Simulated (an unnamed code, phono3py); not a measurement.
# Heat carried by phonons in TePb (Fm-3m), part 2 of 3

Aim: the lattice thermal conductivity of TePb against temperature, and which phonons carry it.

What experiment has found for this phase:
- thermal conductivity 2.4 W/m/K near room temperature (given in “Ultralow thermal conductivity from transverse acoustic phonon suppression in distorted crystalline \alpha-MgAgSb”, 2020, arxiv:2001.07070)
- thermal conductivity 2.4 W/m/K near room temperature (given in “Ultralow thermal conductivity from transverse acoustic phonon suppression in distorted crystalline α-MgAgSb”, 2020, pmc:7029039)

unnamed code; DFT LDA, scalar-relativistic, plane waves, PAW.

So far. Step 2 (Probe on a coarse mesh): The start is under -1.7 GPa at this level and looks like an insulator or semiconductor on this mesh. Step 5 (Tight relaxation): The residual pressure is 7.5e-5 GPa, small enough for phonons. The relaxed cell has a = 6.380 Å (conventional setting).

### Step 6. Third-order constants on small settings, q-mesh of the transport sums 11×11×11, supercell 2×2×2

A small supercell and a short cutoff cost little, and show how far such settings carry.

The input, input.yaml:

```yaml
crystal:
  lattice:
    - [0.0, 3.1899254679, 3.1899254679]
    - [3.1899254679, 0.0, 3.1899254679]
    - [3.1899254679, 3.1899254679, 0.0]
  atoms:
    - { symbol: Te, position: [0.5, 0.5, 0.5] }
    - { symbol: Pb, position: [0.0, 0.0, 0.0] }
kpoints:
  mp_grid: { grid: [8, 8, 8] }
hamiltonian:
  xc: lda
scf:
  occupations: { method: fixed }
output:
  eigenvalues: true
phonons:
  method: fd
  dielectric: true
  supercell: [2, 2, 2]
  temperatures: { t_max: 1000, t_step: 50 }
  qpath:
    path:
      - [[0.0, 0.0, 0.0], [0.5, 0.0, 0.5], [0.625, 0.25, 0.625]]
      - [[0.375, 0.375, 0.75], [0.0, 0.0, 0.0], [0.5, 0.5, 0.5], [0.5, 0.25, 0.75], [0.5, 0.0, 0.5]]
    npoints: 10
  third_order: { supercell: [2, 2, 2], pair_cutoff: 3.34 }
  lattice_thermal_conductivity:
    qmesh: [11, 11, 11]
    temperatures: [100.0, 150.0, 200.0, 300.0, 400.0, 500.0, 600.0, 800.0]
    isotope_mass_variance:
      - { species: Pb, variance: 1.944e-05 }
      - { species: Te, variance: 0.0002839 }
```

Started as:

```bash
$ dft run input.yaml --threads 4 --pin off --max-ram 16384MiB --backend cpu --events-out ev --progress --plain --runs-dir out
```

Numbers of over 12 decimals in the logs are rounded to 6 here.

The log of the run:

```text
Warning: phonons.dielectric: true without phonons.rigid_motions: the static dielectric tensor ε⁰ will be withheld (ε∞, Z* and the rows of modes are given); for a crystal or a slab, whose only rigid motions are the translations, set phonons.rigid_motions: translations
[...]
Crystal: 16 atoms, lattice volume = 519.352 Å³
Basis set: ecut = 420 eV, 10081 PW (Γ)
Bands: 144, of which v1, the nominal top of the filled ones, is band 120 counted from 1 (119 counted from 0)
Symmetry: 384 space group operations
k-points: 8 of 64
[...]
SCF iter   1: F=—  HF=-147442.152178 eV  |F-HF|=—  |Δ(HF+E_count)|=         —  Δρ=1.49e-8  dr2=1.02e-12  ethr=1.00e-12  ⟨swp⟩=3.0  Hψ=2894  notcnv=0
[...]
SCF iter   2: F=-147442.152178 eV  HF=-147442.152178 eV  |F-HF|=0.00e0  |Δ(HF+E_count)|=  2.91e-11  Δρ=4.58e-9  dr2=9.82e-14  ethr=1.00e-12  ⟨swp⟩=3.0  Hψ=2755  notcnv=0
SCF 1 converged in 2 iterations: F = -147442.152178 eV  dr2 = 9.82e-14
[...]
Crystal: 2 atoms, lattice volume = 64.919 Å³
Basis set: ecut = 420 eV, 1243 PW (Γ), exchange–correlation on 64×64×64 points (8 copies of the dense FFT grid, shifted against one another)
Bands: 19, of which v1, the nominal top of the filled ones, is band 15 counted from 1 (14 counted from 0)
Symmetry: 48 space group operations
k-points: 59 of 512 (irreducible under 8 space group operations, time reversal used)
[...]
SCF iter   3: F=-18430.269023 eV  HF=-18430.269023 eV  |F-HF|=5.82e-11  |Δ(HF+E_count)|=  9.46e-11  Δρ=3.65e-7  dr2=5.06e-11  ethr=1.00e-12  ⟨swp⟩=4.6  Hψ=5672  notcnv=0
SCF 2 converged in 3 iterations: F = -18430.269023 eV  dr2 = 5.06e-11
[...]
NSCF: frozen V_eff on 34 k-points
DFPT response loops at Γ: preconditioner auto → none (the input reference at scf.mixing.eps_inf says where Resta's filter doesn't serve); β = 0.50; Broyden in place of MSR1
── the response to a field inside a basis, on 12×12×12 k-points: an SCF that follows is theirs, and a resumed run solves both again ──
Bands: 16, of which v1, the nominal top of the filled ones, is band 15 counted from 1 (14 counted from 0)
k-points: 182 of 1728 (irreducible under 12 space group operations)
[...]
Eigensolver: Dense (182 Hₖ)
SCF iter   1: F=—  HF=-18430.266754 eV  |F-HF|=—  |Δ(HF+E_count)|=         —  Δρ=8.80e-5  dr2=2.43e-6  ethr=1.00e-1
[...]
SCF iter   4: F=-18430.266752 eV  HF=-18430.266752 eV  |F-HF|=1.75e-10  |Δ(HF+E_count)|=   5.00e-8  Δρ=2.89e-6  dr2=1.77e-9  ethr=5.68e-10
SCF 1 converged in 4 iterations: F = -18430.266752 eV  dr2 = 1.77e-9
[...]
Symmetry: 8 space group operations
k-points: 13 of 64 (time reversal used)
[...]
SCF iter   7: F=-147442.152170 eV  HF=-147442.152170 eV  |F-HF|=0.00e0  |Δ(HF+E_count)|=    0.00e0  Δρ=2.16e-8  dr2=2.45e-12  ethr=1.00e-12  ⟨swp⟩=6.0  Hψ=8917  notcnv=0
SCF 2 converged in 7 iterations: F = -147442.152170 eV  dr2 = 2.45e-12
[...]
SCF iter   7: F=-147442.152167 eV  HF=-147442.152167 eV  |F-HF|=5.82e-11  |Δ(HF+E_count)|=  5.82e-11  Δρ=1.47e-8  dr2=1.33e-12  ethr=1.00e-12  ⟨swp⟩=6.3  Hψ=8128  notcnv=0
SCF 3 converged in 7 iterations: F = -147442.152167 eV  dr2 = 1.33e-12
Symmetry: 96 space group operations
k-points: 13 of 64
[...]
SCF iter   3: F=-147442.152178 eV  HF=-147442.152178 eV  |F-HF|=7.57e-10  |Δ(HF+E_count)|=  8.73e-10  Δρ=4.57e-7  dr2=6.97e-10  ethr=1.00e-12  ⟨swp⟩=4.2  Hψ=6061  notcnv=0
SCF 4 converged in 3 iterations: F = -147442.152178 eV  dr2 = 6.97e-10
Symmetry: 6 space group operations
[...]
SCF iter   1: F=—  HF=-147442.151235 eV  |F-HF|=—  |Δ(HF+E_count)|=         —  Δρ=2.35e-4  dr2=1.05e-3  ethr=2.26e-7  ⟨swp⟩=3.4  Hψ=8212  notcnv=0  defer=275
eigensolver tolerance schedule calibrated: the retry pair's looser diagonalisation under-reported the residual by θ = 0.48 (0.12/decade); ethr = c·dr2/N_el runs at the constant in force after the calibration composes with the one it found (an armed cap, an earlier calibration), c = 7.4e-2
[...]
SCF iter   2: F=—  HF=-147442.151015 eV  |F-HF|=—  |Δ(HF+E_count)|=   2.20e-4  Δρ=1.19e-4  dr2=1.22e-4  ethr=2.26e-7  ⟨swp⟩=2.0  Hψ=3125  notcnv=0  defer=269
[...]
SCF 5 converged in 7 iterations: F = -147442.150603 eV  dr2 = 2.60e-10
Symmetry: 2 space group operations
k-points: 24 of 64 (time reversal used)
[...]
SCF 6 converged in 7 iterations: F = -147442.147201 eV  dr2 = 9.64e-10
[...]
SCF 7 converged in 7 iterations: F = -147442.150846 eV  dr2 = 2.14e-10
Symmetry: 1 space group operations
k-points: 36 of 64 (time reversal used)
[...]
SCF 8 converged in 8 iterations: F = -147442.149393 eV  dr2 = 1.20e-10
[...]
SCF 9 converged in 8 iterations: F = -147442.149751 eV  dr2 = 1.35e-10
[...]
SCF 10 converged in 8 iterations: F = -147442.149242 eV  dr2 = 1.29e-10
[...]
SCF 11 converged in 8 iterations: F = -147442.149492 eV  dr2 = 1.49e-10
[...]
SCF 12 converged in 8 iterations: F = -147442.149704 eV  dr2 = 1.31e-10
[...]
SCF 13 converged in 8 iterations: F = -147442.149397 eV  dr2 = 1.22e-10
[...]
SCF 14 converged in 8 iterations: F = -147442.149503 eV  dr2 = 1.46e-10
[...]
SCF 15 converged in 8 iterations: F = -147442.149082 eV  dr2 = 1.32e-10
[...]
SCF 16 converged in 7 iterations: F = -147442.151023 eV  dr2 = 4.09e-10
[...]
SCF iter   8: F=-147442.148524 eV  HF=-147442.148524 eV  |F-HF|=5.82e-11  |Δ(HF+E_count)|=  8.73e-11  Δρ=1.30e-7  dr2=1.08e-10  ethr=1.00e-12  ⟨swp⟩=5.0  Hψ=11709  notcnv=0
SCF 17 converged in 8 iterations: F = -147442.148524 eV  dr2 = 1.08e-10
[...]
SCF iter   7: F=-147442.151201 eV  HF=-147442.151201 eV  |F-HF|=8.73e-11  |Δ(HF+E_count)|=  4.07e-10  Δρ=2.14e-7  dr2=3.20e-10  ethr=1.00e-12  ⟨swp⟩=3.8  Hψ=13419  notcnv=0
SCF 18 converged in 7 iterations: F = -147442.151201 eV  dr2 = 3.20e-10
[...]
SCF iter   8: F=-147442.149396 eV  HF=-147442.149396 eV  |F-HF|=8.73e-11  |Δ(HF+E_count)|=  1.16e-10  Δρ=1.45e-7  dr2=1.27e-10  ethr=1.00e-12  ⟨swp⟩=5.0  Hψ=17388  notcnv=0
SCF 19 converged in 8 iterations: F = -147442.149396 eV  dr2 = 1.27e-10
[...]
SCF iter   8: F=-147442.149703 eV  HF=-147442.149703 eV  |F-HF|=5.82e-11  |Δ(HF+E_count)|=    0.00e0  Δρ=1.48e-7  dr2=1.33e-10  ethr=1.00e-12  ⟨swp⟩=5.0  Hψ=11724  notcnv=0
SCF 20 converged in 8 iterations: F = -147442.149703 eV  dr2 = 1.33e-10
[...]
SCF iter   8: F=-147442.149086 eV  HF=-147442.149086 eV  |F-HF|=5.82e-11  |Δ(HF+E_count)|=  1.75e-10  Δρ=1.49e-7  dr2=1.42e-10  ethr=1.00e-12  ⟨swp⟩=5.0  Hψ=11694  notcnv=0
SCF 21 converged in 8 iterations: F = -147442.149086 eV  dr2 = 1.42e-10
[...]
SCF iter   8: F=-147442.149499 eV  HF=-147442.149499 eV  |F-HF|=0.00e0  |Δ(HF+E_count)|=  2.91e-11  Δρ=1.53e-7  dr2=1.51e-10  ethr=1.00e-12  ⟨swp⟩=5.0  Hψ=17521  notcnv=0
SCF 22 converged in 8 iterations: F = -147442.149499 eV  dr2 = 1.51e-10
[...]
SCF iter   8: F=-147442.149752 eV  HF=-147442.149752 eV  |F-HF|=0.00e0  |Δ(HF+E_count)|=  2.91e-11  Δρ=1.48e-7  dr2=1.46e-10  ethr=1.00e-12  ⟨swp⟩=5.0  Hψ=11737  notcnv=0
SCF 23 converged in 8 iterations: F = -147442.149752 eV  dr2 = 1.46e-10
[...]
SCF iter   8: F=-147442.149395 eV  HF=-147442.149395 eV  |F-HF|=5.82e-11  |Δ(HF+E_count)|=  1.16e-10  Δρ=1.45e-7  dr2=1.23e-10  ethr=1.00e-12  ⟨swp⟩=5.0  Hψ=17344  notcnv=0
SCF 24 converged in 8 iterations: F = -147442.149395 eV  dr2 = 1.23e-10
[...]
SCF iter   8: F=-147442.149496 eV  HF=-147442.149496 eV  |F-HF|=5.82e-11  |Δ(HF+E_count)|=    0.00e0  Δρ=1.54e-7  dr2=1.54e-10  ethr=1.00e-12  ⟨swp⟩=5.0  Hψ=17616  notcnv=0
SCF 25 converged in 8 iterations: F = -147442.149496 eV  dr2 = 1.54e-10
[...]
SCF iter   8: F=-147442.149238 eV  HF=-147442.149238 eV  |F-HF|=8.73e-11  |Δ(HF+E_count)|=  1.75e-10  Δρ=1.47e-7  dr2=1.28e-10  ethr=1.00e-12  ⟨swp⟩=5.0  Hψ=11677  notcnv=0
SCF 26 converged in 8 iterations: F = -147442.149238 eV  dr2 = 1.28e-10
SCF converged after 2 iterations
Free energy (F): -147442.152178 eV
[...]
Internal energy: -147442.152178 eV  (E = F + TS)
E sigma→0 (E₀):  -147442.152178 eV
Fermi energy:    8.974815 eV
[...]
--- Band table (eV; the first three rows and the last of 8) ---
  k-point 0: bands = [... 116 lower, 8.9748, 8.9748, 8.9748, 8.9748, 9.5442, 9.5442, 9.5442, 9.5442, ... 20 higher]
  k-point 1: bands = [... 116 lower, 7.9615, 7.9615, 7.9615, 8.6847, 10.0391, 10.4656, 10.4656, 10.5832, ... 20 higher]
  k-point 2: bands = [... 116 lower, 7.6769, 7.6769, 8.2606, 8.2606, 11.0036, 11.0036, 11.3413, 11.3413, ... 20 higher]
  k-point 7: bands = [... 116 lower, 8.4718, 8.4718, 8.4718, 8.4718, 10.4010, 10.4010, 10.4010, 10.4010, ... 20 higher]
--- Phonons: 2 displaced members + reference (amplitude 0.0025 Å, Σ member SCF iterations 14) ---
  symmetry images taken by strict's conditions (phonons.symmetry_images: auto; settled by no image being taken that strict refuses); asymmetry of the core-correction force 1.2e-14 eV/Å at the most on a site, 1.7e-13 eV/Å summed over every site of the supercell
  ASR residual: 3.206e-5 → 0.000e0 eV/Å²; symmetrization residual: 1.919e-5 eV/Å²
  largest component of a force at the reference: 2.1e-28 eV/Å
  ASR residual per site (eV/Å²): 3.21e-5 1.40e-5
  Γ frequencies (cm⁻¹): 0.00 0.00 0.00 42.65 42.65 42.65
  Unit cell's response to a homogeneous field: 3 representative field directions (Σ response iterations 15)
  ε∞ (high-frequency dielectric tensor):
       32.895795    -0.000000     0.000000
       -0.000000    32.895795    -0.000000
        0.000000    -0.000000    32.895795
  ε⁰ (static dielectric tensor): not given — the deck does not say what the cell's rigid motions are, and on a molecule in a box or a wire the rigid rotations would enter the sum over the modes at Γ. For a crystal or a slab, whose only rigid motions are the translations, set phonons.rigid_motions: translations.
  Born effective charges Z* (e; rows j = field, columns β = displacement):
    site 0:
        -6.06696   -0.00000   -0.00000
        -0.00000   -6.06696   -0.00000
        -0.00000    0.00000   -6.06696
    site 1:
         6.06696    0.00000    0.00000
         0.00000    6.06696    0.00000
         0.00000   -0.00000    6.06696
  Z* charge neutrality: 2.291e-3 e pre-enforcement
  solved inside a basis spanned on the 8×8×8 k-mesh, on 12×12×12 k-points, its susceptibility summed on 16×16×16: ε∞ is read to err by 1.5e-1, Z* by 3.6e-2 e; Z* is corrected for what the basis lacks
  optical modes at Γ without the LO–TO term, one row a degenerate level:
      ω (cm⁻¹)  modes    IR ((D/Å)²/amu)
         42.65      3            32.2604
  optical modes at Γ + LO–TO along q̂ = [1.0000, 0.0000, 0.0000]:
      ω (cm⁻¹)  modes    IR ((D/Å)²/amu)
         42.65      2            21.5070
        112.06      1            10.7535
  optical modes at Γ + LO–TO along q̂ = [0.0000, 1.0000, 0.0000]:
      ω (cm⁻¹)  modes    IR ((D/Å)²/amu)
         42.65      2            21.5070
        112.06      1            10.7535
  optical modes at Γ + LO–TO along q̂ = [0.0000, 0.0000, 1.0000]:
      ω (cm⁻¹)  modes    IR ((D/Å)²/amu)
         42.65      2            21.5070
        112.06      1            10.7535
  density of states and harmonic sums: on the 18×18×18 q-mesh, interpolated from the force constants of a 2×2×2 supercell (with the dipole–dipole term)
  largest difference from the sums on the solved wave vectors: F 4.39e-2 eV, S 7.62e-5 and C_V 3.23e-5 eV/K
  zero-point energy: 0.026648 eV/cell   skipped modes (ω ≤ 0): 3   left out of the sums: 8.57e-5 of the cell's modes: C_V's classical limit lies that fraction below 3 k_B per atom; for a crystal, a wire or a layer, F and S can be off by more, and a phonons.interpolated_qmesh denser along its periods is the remedy for the sampling
--- Third-order force constants: 22 member SCFs in a 2×2×2 supercell (pair cutoff 3.340 Å, amplitude 0.03 Å, SCF threshold 1.00e-9 eV, Σ member SCF iterations 171) ---
[...]
38 force-constant blocks with the first atom in the home cell, fitted with 6 parameters over 4 symmetry orbits; no atom triplet left out
  sum-rule residual: 2.607e-1 → 1.388e-16 eV/Å³; symmetrization residual: 8.036e-3 eV/Å³; largest sum-rule correction relative to its orbit: 7.461e-2, on the orbit of the block of home site 0 with site 1 of cell (0, 0, 1) and site 1 of cell (0, 0, 1), whose norm before the correction was 6.698e0 eV/Å³
--- Lattice thermal conductivity: 11×11×11 mesh (56 irreducible points), tetrahedron method ---
  three-phonon and isotope scattering only; four-phonon, boundary and, in a metal, phonon-electron scattering are left out
  each conductivity is what the modes' populations carry and what the coherences between them add
  conductivity (a third of the tensor's trace), W/(m K), in the relaxation-time approximation and from the full solution:
       T (K)   relaxation time   full solution  iterations             ending  least Ritz value
      100.00            8.1306          8.7873           7          converged          6.946e-1
      150.00            5.5872          6.0571           7          converged          6.908e-1
      200.00            4.2525          4.6172           8          converged          6.885e-1
      300.00            2.8800          3.1316           8          converged          6.861e-1
      400.00            2.1817          2.3736           8          converged          6.848e-1
      500.00            1.7599          1.9150           8          converged          6.840e-1
      600.00            1.4781          1.6082           8          converged          6.834e-1
      800.00            1.1258          1.2242           8          converged          6.827e-1
```

Run time: 21 min. Hardware: 4 threads of Arm Neoverse V1, shared host; peak memory 3.2 GiB.

This step gave:

```yaml
gamma_frequencies: 0, 0, 0, 42.65, 42.65, 42.65 cm⁻¹ (negative: imaginary)
lowest_frequency_on_the_path: 0 cm⁻¹
zero_point_energy: 0.02665 eV/cell
point_group: m-3m
highest_frequency: 113.3 cm⁻¹
debye_temperature_from_the_second_moment: 139 K
kappa_at_300_k_relaxation_time: 2.88 W/m/K
kappa_at_300_k_full_solution: 3.132 W/m/K
dipole_term: run
mean_free_path_at_half_of_kappa: 15.5 nm
share_of_kappa_above_the_three_lowest_branches: 0.188
third_order_blocks: 38
periodic_aliases_dropped: 0
largest_relative_sum_rule_correction: 0.07461
displaced_cells_third_order: 22
```

W/m/K. Kappa, by row:

| T (K) | RTA xx | RTA yy | RTA zz | full xx | full yy | full zz | coherence part xx | coherence part yy | coherence part zz | ending | iterations | least Ritz value |
| --- | --- | --- | --- | --- | --- | --- | --- | --- | --- | --- | --- | --- |
| 100 | 8.131 | 8.131 | 8.131 | 8.787 | 8.787 | 8.787 | 0.01467 | 0.01467 | 0.01467 | converged | 7 | 0.695 |
| 150 | 5.587 | 5.587 | 5.587 | 6.057 | 6.057 | 6.057 | 0.01778 | 0.01778 | 0.01778 | converged | 7 | 0.691 |
| 200 | 4.252 | 4.252 | 4.252 | 4.617 | 4.617 | 4.617 | 0.02013 | 0.02013 | 0.02013 | converged | 8 | 0.688 |
| 300 | 2.88 | 2.88 | 2.88 | 3.132 | 3.132 | 3.132 | 0.02417 | 0.02417 | 0.02417 | converged | 8 | 0.686 |
| 400 | 2.182 | 2.182 | 2.182 | 2.374 | 2.374 | 2.374 | 0.02784 | 0.02784 | 0.02784 | converged | 8 | 0.685 |
| 500 | 1.76 | 1.76 | 1.76 | 1.915 | 1.915 | 1.915 | 0.03128 | 0.03128 | 0.03128 | converged | 8 | 0.684 |
| 600 | 1.478 | 1.478 | 1.478 | 1.608 | 1.608 | 1.608 | 0.03452 | 0.03452 | 0.03452 | converged | 8 | 0.683 |
| 800 | 1.126 | 1.126 | 1.126 | 1.224 | 1.224 | 1.224 | 0.04037 | 0.04037 | 0.04037 | converged | 8 | 0.683 |

This rung gives 2.88 W/(m K) at 300 K by relaxation time, but with 16 atoms, 1 neighbour distance inside the cutoff and a 11×11×11 mesh it is a test, not the conductivity of the crystal.

(Continued in part 3 of 3.)

[Logs are printed without paths, hosts, clocks, repeated set-up lines and the standing remarks that a program may print on its own settings, such as how far it seeks lower states.]

[Hosts, paths, dates, database ids (printed as entryN), source tags and the programs' standing remarks are cut or masked in the printed files.]

[A step with changed settings may run another functional than the one named; its input shows which.]
